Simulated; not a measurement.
# KI: doping and the phonons, part 2 of 3

Does heavy doping soften KI? The cell was relaxed beforehand at this level; its volume lies 11.4 % under that of the starting entry.

DFT LDA, scalar-relativistic, plane waves, PAW.

So far, highest frequency (cm⁻¹): step 4 (phonons, charge -0.3 e/cell) 132. The relaxed cell has a = 4.121 Å (conventional setting).

## (5) Self-consistent run, charge -0.12 e/cell

Contents of input.yaml:

```yaml
crystal:
  lattice:
    - [4.1212127745, 0.0, 0.0]
    - [0.0, 4.1212127745, 0.0]
    - [0.0, 0.0, 4.1212127745]
  atoms:
    - { symbol: K, position: [0.0, 0.0, 0.0] }
    - { symbol: I, position: [0.5, 0.5, 0.5] }
total_charge: -0.12
kpoints:
  mp_grid: { grid: [8, 8, 8] }
hamiltonian:
  xc: lda
scf:
  occupations: { method: fermi_dirac, width: 0.05 }
  n_extra_bands: 8
output:
  forces: true
  stress: true
  eigenvalues: true
  populations: true
```

Run with:

```
dft run input.yaml --threads 4 --pin off --max-ram 8192MiB --backend cpu --events-out ev --progress --plain --runs-dir out
```

Numbers of over 12 decimals in the logs are rounded to 6 here.

The log of the run:

```text
[...]
Crystal: 2 atoms, lattice volume = 69.996 Å³
Basis set: ecut = 420 eV, 1357 PW (Γ)
Bands: 22, of which v1, the nominal top of the filled ones, is band 13 counted from 1 (12 counted from 0)
Symmetry: 48 space group operations
[...]
k-points: 35 of 512
[...]
k-point 1: bands = [... 9 lower, -6.7378, 3.8297, 4.3567, 4.3567, 8.4955, 9.1852, 9.5672, 13.1210, ... 5 higher]
  k-point 2: bands = [... 9 lower, -6.5409, 2.9147, 4.3754, 4.3754, 9.1717, 9.5432, 10.8117, 13.0503, ... 5 higher]
  k-point 34: bands = [... 9 lower, -6.1100, 2.6971, 2.6971, 2.6971, 10.2686, 10.2686, 10.2686, 13.9064, ... 5 higher]
--- Löwdin populations: 2 sites ---
  site symbol       q [e]
     0      K      8.3983
     1      I     17.6124
  spilling = 0.004183 (of n_electrons = 26.120000)
[key lines of the parts left out:]
SCF converged after 6 iterations
Free energy (F): -8854.003685 eV
Fermi energy:    8.730456 eV
P = ⅓ Tr σ = -0.3393 GPa (-3.393 kbar)
```

The job ended after 1.2 s (4 threads of Arm Neoverse V1, shared host; peak memory 0.36 GiB).

## (6) Phonons, charge -0.12 e/cell

input.yaml, the sections that differ from step 5:

```yaml
output:
  eigenvalues: true
phonons:
  method: dfpt
  qmesh: [2, 2, 2]
  temperatures: { t_max: 1000, t_step: 50 }
  qpath:
    path:
      - [[0.0, 0.0, 0.0], [0.0, 0.5, 0.0], [0.5, 0.5, 0.0], [0.0, 0.0, 0.0], [0.5, 0.5, 0.5], [0.0, 0.5, 0.0]]
      - [[0.5, 0.5, 0.5], [0.5, 0.5, 0.0]]
    npoints: 10
# crystal, total_charge, kpoints, hamiltonian, scf: as in step 5
```

The log of the run:

```text
[...]
Crystal: 2 atoms, lattice volume = 69.996 Å³
Basis set: ecut = 420 eV, 1357 PW (Γ), exchange–correlation on 60×60×60 points (8 copies of the dense FFT grid, shifted against one another)
Bands: 22, of which v1, the nominal top of the filled ones, is band 13 counted from 1 (12 counted from 0)
Symmetry: 48 space group operations
k-points: 35 of 512
[...]
k-point 34: bands = [... 9 lower, -6.1101, 2.6971, 2.6971, 2.6971, 10.2686, 10.2686, 10.2686, 13.9064, ... 5 higher]
[...]
ASR residual: 3.994e-5 → 0.000e0 eV/Å²; symmetrization residual: 7.137e-7 eV/Å²
  ASR residual per site (eV/Å²): 3.52e-5 3.99e-5
  Γ frequencies (cm⁻¹): 0.00 0.00 0.00 88.76 88.76 88.76
--- Phonons (arbitrary-q DFPT): 4 irreducible q on the 2×2×2 mesh ---
[...]
interpolated dispersion: 62 rows × 6 modes
[...]
[key lines of the parts left out:]
SCF converged after 9 iterations
Free energy (F): -8854.003686 eV
Fermi energy:    8.730410 eV
```

The job ended after 38 s (4 threads; peak memory 0.71 GiB).

No LO-TO term. The phonon branches at the labelled points (cm⁻¹):

```csv
point,branch 1,branch 2,branch 3,branch 4,branch 5,branch 6
Γ,0,0,0,89,89,89
halfway,26,26,58,82,82,113
X,42,42,72,72,78,136
halfway,41,58,68,72,96,123
M,40,66,66,71,111,111
halfway,33,50,62,78,101,107
Γ,0,0,0,89,89,89
halfway,54,54,60,96,99,99
R,76,76,76,104,104,104
halfway,57,61,68,90,96,115
X,42,42,72,72,78,136
jump to R,76,76,76,104,104,104
halfway,61,71,71,89,108,108
M,40,66,66,71,111,111
```

The phonon branches as a text plot (rows in cm⁻¹):

```
    133 |      ****                                    ***
    127 |     *    *                                  *
    121 |    *      *                                *
    116 |   *        *                              *
    110 |             *******                     **         ****
    104 |            *    *****            ********       ***
     99 |  *        *        ***       *****      ***      *
     93 | *        *           **   ****           * *      *
     88 |***      *             *******             * *      *
     82 |   **   *            **                     ****     *
     76 |     ***          ***               *****     * ***   *
     71 |     *************                 *    ***   *** **** *
     65 |    *      *********            ***      *****     *  **
     59 |   *       *     *  *         ****        **        *
     54 |          *       ** *         *            *
     48 |         *          *       ***              **      *
     42 |      ***********    **                       ***     **
     37 |  *  *           ***  *    ***
     31 |    *               *  *
     25 | * *                 * *   *
     20 |                      *   *
     14 |* *                    ** *
      8 | *                      *
      3 |*                        *
         Γ      X      M          Γ            R        X|R     M
```

On this path the spectrum ends at 136 cm⁻¹ (at X). No branch goes imaginary on this path.

## (7) Ground state, charge -0.04 e/cell

input.yaml, the sections that differ from step 6:

```yaml
total_charge: -0.04
output:
  forces: true
  stress: true
  eigenvalues: true
  populations: true
# crystal, kpoints, hamiltonian, scf: as in step 6
# phonons: removed
```

The log of the run:

```text
[...]
Crystal: 2 atoms, lattice volume = 69.996 Å³
Basis set: ecut = 420 eV, 1357 PW (Γ)
Bands: 22, of which v1, the nominal top of the filled ones, is band 13 counted from 1 (12 counted from 0)
Symmetry: 48 space group operations
[...]
k-points: 35 of 512
[...]
k-point 1: bands = [... 9 lower, -6.7026, 3.8697, 4.3959, 4.3959, 8.5423, 9.2278, 9.6093, 13.1361, ... 5 higher]
  k-point 2: bands = [... 9 lower, -6.5089, 2.9556, 4.4145, 4.4145, 9.2178, 9.5853, 10.8525, 13.0693, ... 5 higher]
  k-point 34: bands = [... 9 lower, -6.0726, 2.7368, 2.7368, 2.7368, 10.3149, 10.3149, 10.3149, 13.9214, ... 5 higher]
--- Löwdin populations: 2 sites ---
  site symbol       q [e]
     0      K      8.3480
     1      I     17.6075
  spilling = 0.003244 (of n_electrons = 26.040000)
[key lines of the parts left out:]
SCF converged after 7 iterations
Free energy (F): -8854.695047 eV
Fermi energy:    8.545027 eV
P = ⅓ Tr σ = -0.0741 GPa (-0.741 kbar)
```

The job ended after 1.3 s (4 threads; peak memory 0.36 GiB; 4.1 s of CPU time).

## (8) Phonons, charge -0.04 e/cell

input.yaml, the sections that differ from step 7:

```yaml
output:
  eigenvalues: true
phonons:
  method: dfpt
  qmesh: [2, 2, 2]
  temperatures: { t_max: 1000, t_step: 50 }
  qpath:
    path:
      - [[0.0, 0.0, 0.0], [0.0, 0.5, 0.0], [0.5, 0.5, 0.0], [0.0, 0.0, 0.0], [0.5, 0.5, 0.5], [0.0, 0.5, 0.0]]
      - [[0.5, 0.5, 0.5], [0.5, 0.5, 0.0]]
    npoints: 10
# crystal, total_charge, kpoints, hamiltonian, scf: as in step 7
```

The log of the run:

```text
[...]
Crystal: 2 atoms, lattice volume = 69.996 Å³
Basis set: ecut = 420 eV, 1357 PW (Γ), exchange–correlation on 60×60×60 points (8 copies of the dense FFT grid, shifted against one another)
Bands: 22, of which v1, the nominal top of the filled ones, is band 13 counted from 1 (12 counted from 0)
Symmetry: 48 space group operations
k-points: 35 of 512
[...]
k-point 34: bands = [... 9 lower, -6.0727, 2.7367, 2.7367, 2.7367, 10.3149, 10.3149, 10.3149, 13.9215, ... 5 higher]
[...]
ASR residual: 1.313e-5 → 0.000e0 eV/Å²; symmetrization residual: 5.219e-7 eV/Å²
  ASR residual per site (eV/Å²): 8.05e-6 1.31e-5
  Γ frequencies (cm⁻¹): 0.00 0.00 0.00 88.39 88.39 88.39
--- Phonons (arbitrary-q DFPT): 4 irreducible q on the 2×2×2 mesh ---
[...]
interpolated dispersion: 62 rows × 6 modes
[...]
[key lines of the parts left out:]
SCF converged after 10 iterations
Free energy (F): -8854.695047 eV
Fermi energy:    8.545072 eV
```

Wall time 38 s (4 threads); peak memory 0.7 GiB.

## (9) Self-consistent run, charge 0 e/cell

input.yaml, the sections that differ from step 8:

```yaml
output:
  forces: true
  stress: true
  eigenvalues: true
  populations: true
# crystal, kpoints, hamiltonian, scf: as in step 8
# total_charge: removed
# phonons: removed
```

The log of the run:

```text
[...]
Crystal: 2 atoms, lattice volume = 69.996 Å³
Basis set: ecut = 420 eV, 1357 PW (Γ)
Bands: 21, of which v1, the nominal top of the filled ones, is band 13 counted from 1 (12 counted from 0)
Symmetry: 48 space group operations
[...]
k-points: 35 of 512
[...]
k-point 1: bands = [... 9 lower, -6.6859, 3.8891, 4.4146, 4.4146, 8.5668, 9.2504, 9.6316, 13.1447, ... 4 higher]
  k-point 2: bands = [... 9 lower, -6.4936, 2.9756, 4.4332, 4.4332, 9.2420, 9.6077, 10.8740, 13.0798, ... 4 higher]
  k-point 34: bands = [... 9 lower, -6.0553, 2.7561, 2.7561, 2.7561, 10.3392, 10.3392, 10.3392, 13.9299, ... 4 higher]
--- Löwdin populations: 2 sites ---
  site symbol       q [e]
     0      K      8.3182
     1      I     17.6040
  spilling = 0.002994 (of n_electrons = 26.000000)
[key lines of the parts left out:]
SCF converged after 6 iterations
Free energy (F): -8855.031895 eV
Fermi energy:    6.558944 eV
P = ⅓ Tr σ = -0.0121 GPa (-0.121 kbar)
```

Run time: 1 s. Hardware: 4 threads; peak memory 0.35 GiB; 3.5 s of CPU time.

At this level the gap is 3.32 eV on the k-mesh of the self-consistent run, which can miss the band edges.

## (10) Phonons, charge 0 e/cell

input.yaml, the sections that differ from step 9:

```yaml
output:
  eigenvalues: true
phonons:
  method: dfpt
  qmesh: [2, 2, 2]
  temperatures: { t_max: 1000, t_step: 50 }
  qpath:
    path:
      - [[0.0, 0.0, 0.0], [0.0, 0.5, 0.0], [0.5, 0.5, 0.0], [0.0, 0.0, 0.0], [0.5, 0.5, 0.5], [0.0, 0.5, 0.0]]
      - [[0.5, 0.5, 0.5], [0.5, 0.5, 0.0]]
    npoints: 10
# crystal, kpoints, hamiltonian, scf: as in step 9
```

The log of the run:

```text
[...]
Crystal: 2 atoms, lattice volume = 69.996 Å³
Basis set: ecut = 420 eV, 1357 PW (Γ), exchange–correlation on 60×60×60 points (8 copies of the dense FFT grid, shifted against one another)
Bands: 21, of which v1, the nominal top of the filled ones, is band 13 counted from 1 (12 counted from 0)
Symmetry: 48 space group operations
k-points: 35 of 512
[...]
optical modes at Γ + LO–TO along q̂ = [0.0000, 1.0000, 0.0000]:
      ω (cm⁻¹)  modes    IR ((D/Å)²/amu)
         88.10      2             2.3190
        132.84      1             1.1595
  optical modes at Γ + LO–TO along q̂ = [0.0000, 0.0000, 1.0000]:
      ω (cm⁻¹)  modes    IR ((D/Å)²/amu)
         88.10      2             2.3190
        132.84      1             1.1595
--- Phonons (arbitrary-q DFPT): 4 irreducible q on the 2×2×2 mesh ---
[...]
interpolated dispersion: 63 rows × 6 modes
[...]
[key lines of the parts left out:]
SCF converged after 9 iterations
Free energy (F): -8855.031896 eV
Fermi energy:    6.558903 eV
```

It took 43 s on 4 threads; peak memory 0.7 GiB.

## (11) Self-consistent run, charge 0.04 e/cell

input.yaml, the sections that differ from step 10:

```yaml
total_charge: 0.04
output:
  forces: true
  stress: true
  eigenvalues: true
  populations: true
# crystal, kpoints, hamiltonian, scf: as in step 10
# phonons: removed
```

The log of the run:

```text
[...]
Crystal: 2 atoms, lattice volume = 69.996 Å³
Basis set: ecut = 420 eV, 1357 PW (Γ)
Bands: 21, of which v1, the nominal top of the filled ones, is band 13 counted from 1 (12 counted from 0)
Symmetry: 48 space group operations
[...]
k-points: 35 of 512
[...]
k-point 1: bands = [... 9 lower, -6.7204, 3.8676, 4.3880, 4.3880, 8.5804, 9.2703, 9.6487, 13.1703, ... 4 higher]
  k-point 2: bands = [... 9 lower, -6.5247, 2.9598, 4.4067, 4.4067, 9.2557, 9.6287, 10.8878, 13.1029, ... 4 higher]
  k-point 34: bands = [... 9 lower, -6.0980, 2.7379, 2.7379, 2.7379, 10.3566, 10.3566, 10.3566, 13.9501, ... 4 higher]
--- Löwdin populations: 2 sites ---
  site symbol       q [e]
     0      K      8.3148
     1      I     17.5701
  spilling = 0.002892 (of n_electrons = 25.960000)
[key lines of the parts left out:]
SCF converged after 7 iterations
Free energy (F): -8855.226082 eV
Fermi energy:    4.774920 eV
P = ⅓ Tr σ = 0.1191 GPa (1.191 kbar)
```

It took 1.3 s on 4 threads; peak memory 0.36 GiB.

## (12) Phonons, charge 0.04 e/cell

input.yaml, the sections that differ from step 11:

```yaml
output:
  eigenvalues: true
phonons:
  method: dfpt
  qmesh: [2, 2, 2]
  temperatures: { t_max: 1000, t_step: 50 }
  qpath:
    path:
      - [[0.0, 0.0, 0.0], [0.0, 0.5, 0.0], [0.5, 0.5, 0.0], [0.0, 0.0, 0.0], [0.5, 0.5, 0.5], [0.0, 0.5, 0.0]]
      - [[0.5, 0.5, 0.5], [0.5, 0.5, 0.0]]
    npoints: 10
# crystal, total_charge, kpoints, hamiltonian, scf: as in step 11
```

The log of the run:

```text
[...]
Crystal: 2 atoms, lattice volume = 69.996 Å³
Basis set: ecut = 420 eV, 1357 PW (Γ), exchange–correlation on 60×60×60 points (8 copies of the dense FFT grid, shifted against one another)
Bands: 21, of which v1, the nominal top of the filled ones, is band 13 counted from 1 (12 counted from 0)
Symmetry: 48 space group operations
k-points: 35 of 512
[...]
k-point 34: bands = [... 9 lower, -6.0977, 2.7381, 2.7381, 2.7381, 10.3567, 10.3567, 10.3567, 13.9502, ... 4 higher]
[...]
ASR residual: 2.506e-5 → 0.000e0 eV/Å²; symmetrization residual: 1.653e-7 eV/Å²
  ASR residual per site (eV/Å²): 2.51e-5 8.62e-6
  Γ frequencies (cm⁻¹): 0.00 0.00 0.00 89.73 89.73 89.73
--- Phonons (arbitrary-q DFPT): 4 irreducible q on the 2×2×2 mesh ---
[...]
interpolated dispersion: 62 rows × 6 modes
[...]
[key lines of the parts left out:]
SCF converged after 10 iterations
Free energy (F): -8855.226082 eV
Fermi energy:    4.775165 eV
```

Elapsed: 37 s, on 4 threads; peak memory 0.69 GiB; 2.3 min of CPU time.

## (13) Self-consistent run, charge 0.12 e/cell

input.yaml, the sections that differ from step 12:

```yaml
total_charge: 0.12
output:
  forces: true
  stress: true
  eigenvalues: true
  populations: true
# crystal, kpoints, hamiltonian, scf: as in step 12
# phonons: removed
```

The log of the run:

```text
[...]
Crystal: 2 atoms, lattice volume = 69.996 Å³
Basis set: ecut = 420 eV, 1357 PW (Γ)
Bands: 21, of which v1, the nominal top of the filled ones, is band 13 counted from 1 (12 counted from 0)
Symmetry: 48 space group operations
[...]
k-points: 35 of 512
[...]
k-point 1: bands = [... 9 lower, -6.7862, 3.8258, 4.3364, 4.3364, 8.6084, 9.3103, 9.6833, 13.2209, ... 4 higher]
  k-point 2: bands = [... 9 lower, -6.5831, 2.9289, 4.3550, 4.3550, 9.2836, 9.6705, 10.9160, 13.1486, ... 4 higher]
  k-point 34: bands = [... 9 lower, -6.1816, 2.7024, 2.7024, 2.7024, 10.3916, 10.3916, 10.3916, 13.9906, ... 4 higher]
--- Löwdin populations: 2 sites ---
  site symbol       q [e]
     0      K      8.3083
     1      I     17.5021
  spilling = 0.002691 (of n_electrons = 25.880000)
[key lines of the parts left out:]
SCF converged after 6 iterations
Free energy (F): -8855.600910 eV
Fermi energy:    4.607004 eV
P = ⅓ Tr σ = 0.3859 GPa (3.859 kbar)
```

The job ended after 1.3 s (4 threads; peak memory 0.35 GiB; 3.9 s of CPU time).

## (14) Phonons, charge 0.12 e/cell

input.yaml, the sections that differ from step 13:

```yaml
output:
  eigenvalues: true
phonons:
  method: dfpt
  qmesh: [2, 2, 2]
  temperatures: { t_max: 1000, t_step: 50 }
  qpath:
    path:
      - [[0.0, 0.0, 0.0], [0.0, 0.5, 0.0], [0.5, 0.5, 0.0], [0.0, 0.0, 0.0], [0.5, 0.5, 0.5], [0.0, 0.5, 0.0]]
      - [[0.5, 0.5, 0.5], [0.5, 0.5, 0.0]]
    npoints: 10
# crystal, total_charge, kpoints, hamiltonian, scf: as in step 13
```

The log of the run:

```text
[...]
Crystal: 2 atoms, lattice volume = 69.996 Å³
Basis set: ecut = 420 eV, 1357 PW (Γ), exchange–correlation on 60×60×60 points (8 copies of the dense FFT grid, shifted against one another)
Bands: 21, of which v1, the nominal top of the filled ones, is band 13 counted from 1 (12 counted from 0)
Symmetry: 48 space group operations
k-points: 35 of 512
[...]
k-point 34: bands = [... 9 lower, -6.1816, 2.7024, 2.7024, 2.7024, 10.3916, 10.3916, 10.3916, 13.9906, ... 4 higher]
[...]
ASR residual: 4.133e-5 → 0.000e0 eV/Å²; symmetrization residual: 1.734e-7 eV/Å²
  ASR residual per site (eV/Å²): 4.13e-5 8.83e-6
  Γ frequencies (cm⁻¹): 0.00 0.00 0.00 92.29 92.29 92.29
--- Phonons (arbitrary-q DFPT): 4 irreducible q on the 2×2×2 mesh ---
[...]
interpolated dispersion: 62 rows × 6 modes
[...]
[key lines of the parts left out:]
SCF converged after 8 iterations
Free energy (F): -8855.600910 eV
Fermi energy:    4.606986 eV
```

It took 37 s on 4 threads; peak memory 0.69 GiB; 2.4 min of CPU time.

No LO-TO term. Phonon branches along the path, in cm⁻¹:

```
    point  branch 1  branch 2  branch 3  branch 4  branch 5  branch 6
        Γ         0         0         0        92        92        92
  halfway        26        26        52        86        86       100
        X        42        42        75        76        76       106
  halfway        42        52        64        75        98       108
        M        42        60        60        74       112       112
  halfway        34        43        60        81        93       102
        Γ         0         0         0        92        92        92
  halfway        50        50        57        92        97        97
        R        69        69        69       101       101       101
  halfway        52        58        62        90        97       107
        X        42        42        75        76        76       106
jump to R        69        69        69       101       101       101
  halfway        57        64        64        88       107       107
        M        42        60        60        74       112       112
```

The phonon branches as a text plot (rows in cm⁻¹):

```
    109 |          ********                         ***      ****
    105 |     ***** **    ***                    ***   *** **
    100 |   **               **          ***********      *
     95 | **       *       **  **   *******       ****     *
     91 |***                 ********   *           * *     **
     86 |   *     *           **     ***             * *
     81 |    **  *           *                        * *     *
     77 |      ******     ***                          ***     **
     72 |      * *   *****                              *
     67 |     *   **                        ******     *  **
     63 |           **   ****              **    ******    ****
     58 |    *       *****   *          ****      ***        * **
     53 |   *       *     *   *        *            **
     49 |         **       **        ** *            **       *
     44 |       **********   * *                      ****     **
     39 |      *          ***          *
     35 |  *  *              **     *
     30 |    *                ***    **
     26 |   *
     21 | *                    **   *
     16 |  *                    ** *
     12 |**                      * *
      7 |*                       *
      2 |                         *
         Γ      X      M          Γ            R        X|R     M
```

The highest branch reaches 112 cm⁻¹ on this path, at M. No branch goes imaginary on this path.

(Continued in part 3 of 3.)

[Launcher and loader lines and one remark on files are left out of these logs.]

[Logs are printed without paths, hosts, clocks, repeated set-up lines and the standing remarks that a program may print on its own settings, such as how far it seeks lower states.]

[Hosts, paths, dates, database ids (printed as entryN), source tags and the programs' standing remarks are cut or masked in the printed files.]
